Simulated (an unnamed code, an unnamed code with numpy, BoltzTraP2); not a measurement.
## AlAs: deformation potentials from strained cells

What does a small strain do to the gap and valleys of AlAs? The cell was relaxed beforehand at this level; its volume lies 2.3 % under that of the starting entry.

Program: the unnamed code. Level of theory: DFT LDA, scalar-relativistic, plane waves, PAW. Results are calculated unless marked as measured.

Report form: the programs' logs are mostly left out.

### Step 1. Starting point

It takes space group P6_3mc (No. 186, hexagonal). Conventional cell: a = 3.971 Å, b = 3.971 Å, c = 6.529 Å, α = 90.00°, β = 90.00°, γ = 120.00°. Nearest to Al lie 4 As at 2.43 to 2.44 Å. Nearest to As lie 4 Al at 2.43 to 2.44 Å. Farther neighbours are not listed.

Structure file:

```cif
data_structure
_symmetry_space_group_name_H-M 'P 1'
_symmetry_Int_Tables_number 1
_cell_length_a 3.9710
_cell_length_b 3.9710
_cell_length_c 6.5286
_cell_angle_alpha 90.000
_cell_angle_beta 90.000
_cell_angle_gamma 120.000
_cell_volume 89.16
loop_
_atom_site_label
_atom_site_type_symbol
_atom_site_fract_x
_atom_site_fract_y
_atom_site_fract_z
_atom_site_occupancy
Al1 Al 0.33333 0.66667 0.00079 1
Al2 Al 0.66667 0.33333 0.50079 1
As3 As 0.33333 0.66667 0.37521 1
As4 As 0.66667 0.33333 0.87521 1
```

### Step 2. Tight relaxation

The runs that follow take small differences, which need a base closer to rest than an ordinary relaxation gives.

Input file input.yaml:

```yaml
crystal:
  lattice:
    - [3.9710127804, 0.0, 0.0]
    - [-1.9855063902, 3.4389979466, 0.0]
    - [0.0, 0.0, 6.528579747]
  atoms:
    - { symbol: Al, position: [0.3333333333, 0.6666666667, 0.0007861102] }
    - { symbol: Al, position: [0.6666666667, 0.3333333333, 0.5007861102] }
    - { symbol: As, position: [0.3333333333, 0.6666666667, 0.3752138898] }
    - { symbol: As, position: [0.6666666667, 0.3333333333, 0.8752138898] }
kpoints:
  mp_grid: { grid: [9, 9, 4] }
hamiltonian:
  xc: lda
scf:
  occupations: { method: fixed }
output:
  forces: true
  stress: true
  eigenvalues: true
relax:
  adjacent_minimum: "off"
  f_tol: 0.001
  max_steps: 60
  cell: { stress_tol: 0.01 }
```

Started as:

```
dft run input.yaml --threads 2 --pin off --max-ram 5120MiB --backend cpu --events-out ev --progress --plain --runs-dir out
```

The job ended after 7.2 s (2 threads of Arm Neoverse V2, shared host; peak memory 0.34 GiB; 14 s of CPU time).

Little changed from the start: no atom moved by 0.005 Å and no cell edge by 0.1 %.

This step gave:

| Quantity | Value |
| --- | --- |
| free energy | -10574.9638 eV |
| pressure | -1.89e-4 GPa |
| energy per atom | -2643.7409 eV |
| volume per atom | 22.29 Å³ |
| VBM k | 0, 0, 0 |
| CBM k | 0, 0.4444, 0 |
| gap on the ground-state mesh | 1.682 eV |
| direct gap on the ground-state mesh | 1.744 eV |

### Step 3. Curvature at the band edges

The curvature is taken from levels at small steps around each extremum, in 13 directions and at two step lengths.

input.yaml, the sections that differ from step 2:

```yaml
scf:
  occupations: { method: gaussian, width: 0.01 }
  n_extra_bands: 10
output:
  eigenvalues: true
  eigenstates:
    kpoints:
      - [0.0, -0.5, 0.371743135]
      - [0.005056051, -0.502528025, 0.371743135]
      - [0.0, -0.495621332, 0.371743135]
      - [0.0, -0.5, 0.380055581]
      - [0.003575168, -0.498691398, 0.371743135]
      - [0.003575168, -0.50488377, 0.371743135]
      - [0.003575168, -0.501787584, 0.377620922]
      - [0.003575168, -0.501787584, 0.365865348]
      [... 204 more points cut here ...]
checkpoint:
  read: start.run
  write: ck
  compress: false
  write_wavefunctions: false
  write_every: 100000
# crystal, kpoints, hamiltonian: as in step 2
# relax: removed
```

Elapsed: 21 s, on 2 threads; peak memory 0.47 GiB.

This step gave:

```
gap                             : 1.616 eV
least direct gap at the extrema : 1.744 eV
```

Principal masses from central differences at 0.008 and 0.03 1/Å; none where several bands meet, where no mass tensor could be fitted or where the gap at the point is too small for a parabola. Band extrema:

```csv
band,point,k1,k2,k3,valleys in the zone,degeneracy,E - E_VBM (eV),direct gap there (eV),m1 (m_e),m2 (m_e),m3 (m_e),DOS mass of one valley (m_e),conductivity mass (m_e),non-parabolicity (1/eV)
conduction,"(0,-0.5,0.37)",0,-0.5,0.3717,6,1,1.616,3.067,0.186,0.219,3.41,0.517,0.293,-
conduction,M,0,-0.5,0,3,1,1.646,2.571,0.124,1.06,1.06,0.518,0.301,-
conduction,Γ,0,0,0,1,1,1.744,1.744,0.131,0.131,1.04,0.261,0.184,-
valence,Γ,0,0,0,1,2,0,1.744,-,-,-,-,-,-
```

The refined gap is 1.616 eV, 67 meV under the value on the ground-state mesh, which misses an extremum.

### Step 4. Strained cell: uniform, +0.5 %

Uniform scaling of the cell gives the volume potentials and the stiffness against it.

The cell differs from the one that the last finished run ended in (a 3.971 → 3.991 Å, b 3.971 → 3.991 Å, c 6.529 → 6.561 Å).

Input file input.yaml:

```yaml
crystal:
  lattice:
    - [3.9908678443, 0.0, 0.0]
    - [-1.9954339222, 3.4561929363, 0.0]
    - [0.0, 0.0, 6.5612226457]
  atoms:
    - { symbol: Al, position: [0.3333333333, 0.6666666667, 0.0007861102] }
    - { symbol: Al, position: [0.6666666667, 0.3333333333, 0.5007861102] }
    - { symbol: As, position: [0.3333333333, 0.6666666667, 0.3752138898] }
    - { symbol: As, position: [0.6666666667, 0.3333333333, 0.8752138898] }
kpoints:
  mp_grid: { grid: [6, 6, 4] }
hamiltonian:
  xc: lda
scf:
  occupations: { method: gaussian, width: 0.01 }
  n_extra_bands: 8
output:
  forces: true
  stress: true
  eigenvalues: true
  eigenstates:
    kpoints:
      - [0.5, 0.5, -0.371743135]
      - [0.0, 0.5, -0.371743135]
      - [0.5, 0.0, -0.371743135]
      - [0.5, 0.5, 0.0]
      - [0.0, 0.5, 0.0]
      - [0.5, 0.0, 0.0]
      - [0.0, 0.0, 0.0]
      - [0.0, 0.0, 0.0]
  write_potential: true
  volumetric_format: npy
relax:
  adjacent_minimum: "off"
  f_tol: 0.002
  max_steps: 30
```

Wall time 5.3 s (2 threads); peak memory 0.32 GiB.

Hardly anything moved in the relaxation; the energy changed by under 0.2 meV an atom.

From the run's Fermi level; bands 1 to 18 are filled. Levels at the listed points:

```csv
k1,k2,k3,band 16 (eV),band 17 (eV),band 18 (eV),band 19 (eV),band 20 (eV),band 21 (eV)
0.5,0.5,-0.3717,-2.76,-2.287,-2.256,0.7778,1.163,2.571
0,0.5,-0.3717,-2.76,-2.287,-2.256,0.7778,1.163,2.571
0.5,0,-0.3717,-2.76,-2.287,-2.256,0.7778,1.163,2.571
0.5,0.5,0,-3.08,-2.924,-1.738,0.8254,2.133,2.887
0,0.5,0,-3.08,-2.924,-1.738,0.8254,2.133,2.887
0.5,0,0,-3.08,-2.924,-1.738,0.8254,2.133,2.887
0,0,0,-0.9552,-0.8254,-0.8254,0.8667,1.052,3.135
0,0,0,-0.9552,-0.8254,-0.8254,0.8667,1.052,3.135
```

The pressure is -1.08 GPa.

### Step 5. Strained cell: uniform, -0.5 %

The opposite sign, so that central differences cancel the even orders.

The cell differs from the one that the last finished run ended in (a 3.991 → 3.951 Å, b 3.991 → 3.951 Å, c 6.561 → 6.496 Å).

input.yaml: that of step 4 with these lines changed.

```diff
@@ -2,5 +2,5 @@
   lattice:
-    - [3.9908678443, 0.0, 0.0]
-    - [-1.9954339222, 3.4561929363, 0.0]
-    - [0.0, 0.0, 6.5612226457]
+    - [3.9511577165, 0.0, 0.0]
+    - [-1.9755788583, 3.4218029569, 0.0]
+    - [0.0, 0.0, 6.4959368483]
   atoms:
```

Wall time 3.7 s (2 threads); peak memory 0.32 GiB; 7.2 s of CPU time.

Hardly anything moved in the relaxation; the energy changed by under 0.2 meV an atom.

From the run's Fermi level; bands 1 to 18 are filled. Levels at the listed points:

```csv
k1,k2,k3,band 16 (eV),band 17 (eV),band 18 (eV),band 19 (eV),band 20 (eV),band 21 (eV)
0.5,0.5,-0.3717,-2.813,-2.325,-2.292,0.8068,1.179,2.592
0,0.5,-0.3717,-2.813,-2.325,-2.292,0.8068,1.179,2.592
0.5,0,-0.3717,-2.813,-2.325,-2.292,0.8068,1.179,2.592
0.5,0.5,0,-3.142,-2.998,-1.755,0.8167,2.199,2.941
0,0.5,0,-3.142,-2.998,-1.755,0.8167,2.199,2.941
0.5,0,0,-3.142,-2.998,-1.755,0.8167,2.199,2.941
0,0,0,-0.953,-0.8167,-0.8167,0.9739,1.299,3.181
0,0,0,-0.953,-0.8167,-0.8167,0.9739,1.299,3.181
```

The pressure is 1.19 GPa.

### Step 6. Strained cell: along x, +0.5 %

A stretch along x gives the potentials and stresses for that axis.

The cell differs from the one that the last finished run ended in (a 3.951 → 3.991 Å, b 3.951 → 3.976 Å, c 6.496 → 6.529 Å).

input.yaml: that of step 5 with these lines changed.

```diff
@@ -2,5 +2,5 @@
   lattice:
-    - [3.9511577165, 0.0, 0.0]
-    - [-1.9755788583, 3.4218029569, 0.0]
-    - [0.0, 0.0, 6.4959368483]
+    - [3.9908678443, 0.0, 0.0]
+    - [-1.9954339222, 3.4389979466, 0.0]
+    - [0.0, 0.0, 6.528579747]
   atoms:
```

The job ended after 12 s (2 threads; peak memory 0.35 GiB; 23 s of CPU time).

Step by step:

```csv
step,energy less that of the first step (eV),largest force component (eV/Å)
1,0.0000,0.0372
2,-0.0002,0.0097
3,-0.0002,0.0002
```

Forces are held to the 4 operations that the run works with; a distortion that breaks them can't arise in this run.

Final coordinates:

```cif
data_structure
_symmetry_space_group_name_H-M 'P 1'
_symmetry_Int_Tables_number 1
_cell_length_a 3.9909
_cell_length_b 3.9760
_cell_length_c 6.5286
_cell_angle_alpha 90.000
_cell_angle_beta 90.000
_cell_angle_gamma 120.124
_cell_volume 89.60
loop_
_atom_site_label
_atom_site_type_symbol
_atom_site_fract_x
_atom_site_fract_y
_atom_site_fract_z
_atom_site_occupancy
Al1 Al 0.33347 0.66693 0.00057 1
Al2 Al 0.66653 0.33307 0.50057 1
As3 As 0.33262 0.66524 0.37543 1
As4 As 0.66738 0.33476 0.87543 1
```

From the run's Fermi level; bands 1 to 18 are filled. Levels at the listed points:

```csv
k1,k2,k3,band 16 (eV),band 17 (eV),band 18 (eV),band 19 (eV),band 20 (eV),band 21 (eV)
0.5,0.5,-0.3717,-2.751,-2.272,-2.238,0.8205,1.197,2.608
0,0.5,-0.3717,-2.798,-2.284,-2.267,0.801,1.152,2.586
0.5,0,-0.3717,-2.751,-2.272,-2.238,0.8205,1.197,2.608
0.5,0.5,0,-3.075,-2.932,-1.711,0.8476,2.198,2.951
0,0.5,0,-3.123,-2.914,-1.755,0.7944,2.136,2.914
0.5,0,0,-3.075,-2.932,-1.711,0.8476,2.198,2.951
0,0,0,-0.9205,-0.8245,-0.7944,0.8955,1.159,3.137
0,0,0,-0.9205,-0.8245,-0.7944,0.8955,1.159,3.137
```

### Step 7. Strained cell: along x, -0.5 %

The same strain reversed: the difference of the two runs gives the linear term.

The cell differs from the one that the last finished run ended in (a 3.991 → 3.951 Å, b 3.976 → 3.966 Å, γ 120.1 → 119.9°).

input.yaml: that of step 6 with these lines changed.

```diff
@@ -2,4 +2,4 @@
   lattice:
-    - [3.9908678443, 0.0, 0.0]
-    - [-1.9954339222, 3.4389979466, 0.0]
+    - [3.9511577165, 0.0, 0.0]
+    - [-1.9755788583, 3.4389979466, 0.0]
     - [0.0, 0.0, 6.528579747]
```

Run time: 12 s. Hardware: 2 threads; peak memory 0.35 GiB.

The steps of the relaxation:

```csv
step,energy less that of the first step (eV),largest force component (eV/Å)
1,0.0000,0.0388
2,-0.0002,0.0104
3,-0.0002,0.0002
```

Forces are held to the 4 operations that the run works with; a distortion that breaks them can't arise in this run.

The relaxed structure:

```xyz
4
Lattice="3.9512 0.0000 0.0000 -1.9756 3.4390 0.0000 0.0000 0.0000 6.5286" Properties=species:S:1:pos:R:3 pbc="T T T"
Al    0.0000    2.2918    0.0063
Al    1.9756    1.1472    3.2706
As    0.0000    2.2976    2.4484
As    1.9756    1.1414    5.7127
```

From the run's Fermi level; bands 1 to 18 are filled. Levels at the listed points:

```csv
k1,k2,k3,band 16 (eV),band 17 (eV),band 18 (eV),band 19 (eV),band 20 (eV),band 21 (eV)
0.5,0.5,-0.3717,-2.811,-2.33,-2.298,0.7753,1.156,2.566
0,0.5,-0.3717,-2.763,-2.335,-2.251,0.7939,1.202,2.574
0.5,0,-0.3717,-2.811,-2.33,-2.298,0.7753,1.156,2.566
0.5,0.5,0,-3.136,-2.978,-1.771,0.8058,2.146,2.885
0,0.5,0,-3.087,-2.997,-1.726,0.8599,2.208,2.924
0.5,0,0,-3.136,-2.978,-1.771,0.8058,2.146,2.885
0,0,0,-0.9773,-0.8375,-0.8058,0.9543,1.2,3.148
0,0,0,-0.9773,-0.8375,-0.8058,0.9543,1.2,3.148
```

### Step 8. Strained cell: along z, +0.5 %

A stretch along z gives the potentials and stresses for that axis.

The cell differs from the one that the last finished run ended in (a 3.951 → 3.971 Å, c 6.529 → 6.561 Å; other edges change by under 0.2 %).

input.yaml: that of step 7 with these lines changed.

```diff
@@ -2,5 +2,5 @@
   lattice:
-    - [3.9511577165, 0.0, 0.0]
-    - [-1.9755788583, 3.4389979466, 0.0]
-    - [0.0, 0.0, 6.528579747]
+    - [3.9710127804, 0.0, 0.0]
+    - [-1.9855063902, 3.4389979466, 0.0]
+    - [0.0, 0.0, 6.5612226457]
   atoms:
```

The job ended after 6.6 s (2 threads; peak memory 0.32 GiB).

From the run's Fermi level; bands 1 to 18 are filled. Levels at the listed points:

```csv
k1,k2,k3,band 16 (eV),band 17 (eV),band 18 (eV),band 19 (eV),band 20 (eV),band 21 (eV)
0.5,0.5,-0.3717,-2.779,-2.338,-2.276,0.755,1.161,2.549
0,0.5,-0.3717,-2.779,-2.338,-2.276,0.755,1.161,2.549
0.5,0,-0.3717,-2.779,-2.338,-2.276,0.755,1.161,2.549
0.5,0.5,0,-3.099,-2.972,-1.76,0.8286,2.132,2.855
0,0.5,0,-3.099,-2.972,-1.76,0.8286,2.132,2.855
0.5,0,0,-3.099,-2.972,-1.76,0.8286,2.132,2.855
0,0,0,-1.002,-0.8286,-0.8286,0.9338,1.101,3.155
0,0,0,-1.002,-0.8286,-0.8286,0.9338,1.101,3.155
```

### Step 9. Strained cell: along z, -0.5 %

The cell differs from the one that the last finished run ended in (c 6.561 → 6.496 Å).

input.yaml: that of step 8 with these lines changed.

```diff
@@ -4,3 +4,3 @@
     - [-1.9855063902, 3.4389979466, 0.0]
-    - [0.0, 0.0, 6.5612226457]
+    - [0.0, 0.0, 6.4959368483]
   atoms:
```

Elapsed: 6.6 s, on 2 threads; peak memory 0.33 GiB.

From the run's Fermi level; bands 1 to 18 are filled. Levels at the listed points:

```csv
k1,k2,k3,band 16 (eV),band 17 (eV),band 18 (eV),band 19 (eV),band 20 (eV),band 21 (eV)
0.5,0.5,-0.3717,-2.793,-2.273,-2.272,0.8303,1.181,2.61
0,0.5,-0.3717,-2.793,-2.273,-2.272,0.8303,1.181,2.61
0.5,0,-0.3717,-2.793,-2.273,-2.272,0.8303,1.181,2.61
0.5,0.5,0,-3.123,-2.949,-1.734,0.8137,2.202,2.971
0,0.5,0,-3.123,-2.949,-1.734,0.8137,2.202,2.971
0.5,0,0,-3.123,-2.949,-1.734,0.8137,2.202,2.971
0,0,0,-0.9053,-0.8136,-0.8136,0.9054,1.247,3.161
0,0,0,-0.9053,-0.8136,-0.8136,0.9054,1.247,3.161
```

### Step 10. Deformation potentials

Levels of different cells share no zero. Differences between bands need none; single edges are taken against the potential at the nuclei and a deep semicore band.

This step: DFT LDA, scalar-relativistic, plane waves, PAW (unnamed code with numpy post-processing).

Numbers from this step:

```yaml
modulus_for_uniform_scaling_voigt: 75.7 GPa
conduction_volume_potential: -0.883 eV, from the deepest semicore band
valence_volume_potential: -0.205 eV, from the deepest semicore band
longitudinal_constants: 135, 135, 154.1 GPa, along x, y and z of the run's Cartesian frame, ions relaxed
effective_acoustic_potentials: 2.85, 3 eV, electrons and holes, as the scattering model takes them: the volume part, with a shear part where a uniaxial potential or b and d were obtained; below cubic symmetry the r.m.s. over the strain directions that were run, each counted once
bulk_modulus: 75.7 GPa
volume_deformation_potential_of_the_gap: -0.678 eV, dE_gap/dlnV
pressure_coefficient_of_the_gap: 8.4 meV/GPa
```

Central differences at +-0.005; hydro per unit volume strain; mean over a degenerate set; potential at the nuclei: smooth potential under a Gaussian of 0.2 Å, mean over atoms; neither reference gives absolute potentials. Deformation, by row:

```csv
strain,band,point,kx (Å⁻¹),ky (Å⁻¹),kz (Å⁻¹),"dE/d(strain), from the electrostatic potential at the nuclei (eV)",the same from the deepest semicore band (eV),lowest branch less the mean (eV),highest branch less the mean (eV)
hydro,conduction,"(0,-0.5,0.37)",-0.791,0.457,-0.358,-0.344,-0.883,-,-
hydro,conduction,M,-0.791,0.457,0,0.912,0.373,-,-
hydro,conduction,Γ,0,0,0,-2.952,-3.491,-,-
hydro,valence,Γ,0,0,0,0.334,-0.205,0,0
xx,conduction,"(0,-0.5,0.37)",-0.791,0.457,-0.358,2.353,1.738,-,-
xx,conduction,"(0,-0.5,0.37)",0,-0.914,-0.358,-1.451,-2.066,-,-
xx,conduction,M,-0.791,0.457,0,2.01,1.395,-,-
xx,conduction,M,0,-0.914,0,-8.718,-9.332,-,-
xx,conduction,Γ,0,0,0,-8.037,-8.651,-,-
xx,valence,Γ,0,0,0,-0.946,-1.56,-3.092,3.092
zz,conduction,"(0,-0.5,0.37)",-0.791,0.457,-0.358,-3.194,-3.583,-,-
zz,conduction,M,-0.791,0.457,0,5.831,5.442,-,-
zz,conduction,Γ,0,0,0,7.182,6.793,-,-
zz,valence,Γ,0,0,0,2.842,2.454,0,0
```

One per cent more volume, by uniform scaling, moves the gap of 1.62 eV by -7 meV.

### Step 11. What came out

| Quantity | Value |
| --- | --- |
| modulus for uniform scaling (Voigt) | 75.7 GPa |
| conduction volume potential | -0.883 eV, from the deepest semicore band |
| valence volume potential | -0.205 eV, from the deepest semicore band |
| longitudinal constants | 135, 135, 154.1 GPa, along x, y and z of the run's Cartesian frame, ions relaxed |
| effective acoustic potentials | 2.85, 3 eV, electrons and holes, as the scattering model takes them: the volume part, with a shear part where a uniaxial potential or b and d were obtained; below cubic symmetry the r.m.s. over the strain directions that were run, each counted once |
| bulk modulus | 75.7 GPa |
| volume deformation potential of the gap | -0.678 eV, dE_gap/dlnV |
| pressure coefficient of the gap | 8.4 meV/GPa |

**Reading.** The gap changes by -0.68 eV per unit of uniform volume strain, and by 8 meV per GPa of hydrostatic pressure. Uniform shrinking of the cell opens the gap. Differences between bands need no reference. Shifts of a single edge depend on the reference, and neither one used here is absolute. The order of the valleys is fragile: by their volume potentials in LDA the M valley drops below the k = (0, -0.5, 0.37) valley at a volume change of about -2.4 %. Spin–orbit coupling is left out, which can shift and split bands of the heavier elements. Below cubic symmetry pressure strains the axes unequally, so the pressure coefficient is built from the potentials along the axes and differs from −a/B.

[Launcher and loader lines and one remark on files are left out of these logs.]

[Logs are printed without paths, hosts, clocks, repeated set-up lines and the standing remarks that a program may print on its own settings, such as how far it seeks lower states.]

[Hosts, paths, dates, database ids (printed as entryN), source tags and the programs' standing remarks are cut or masked in the printed files.]
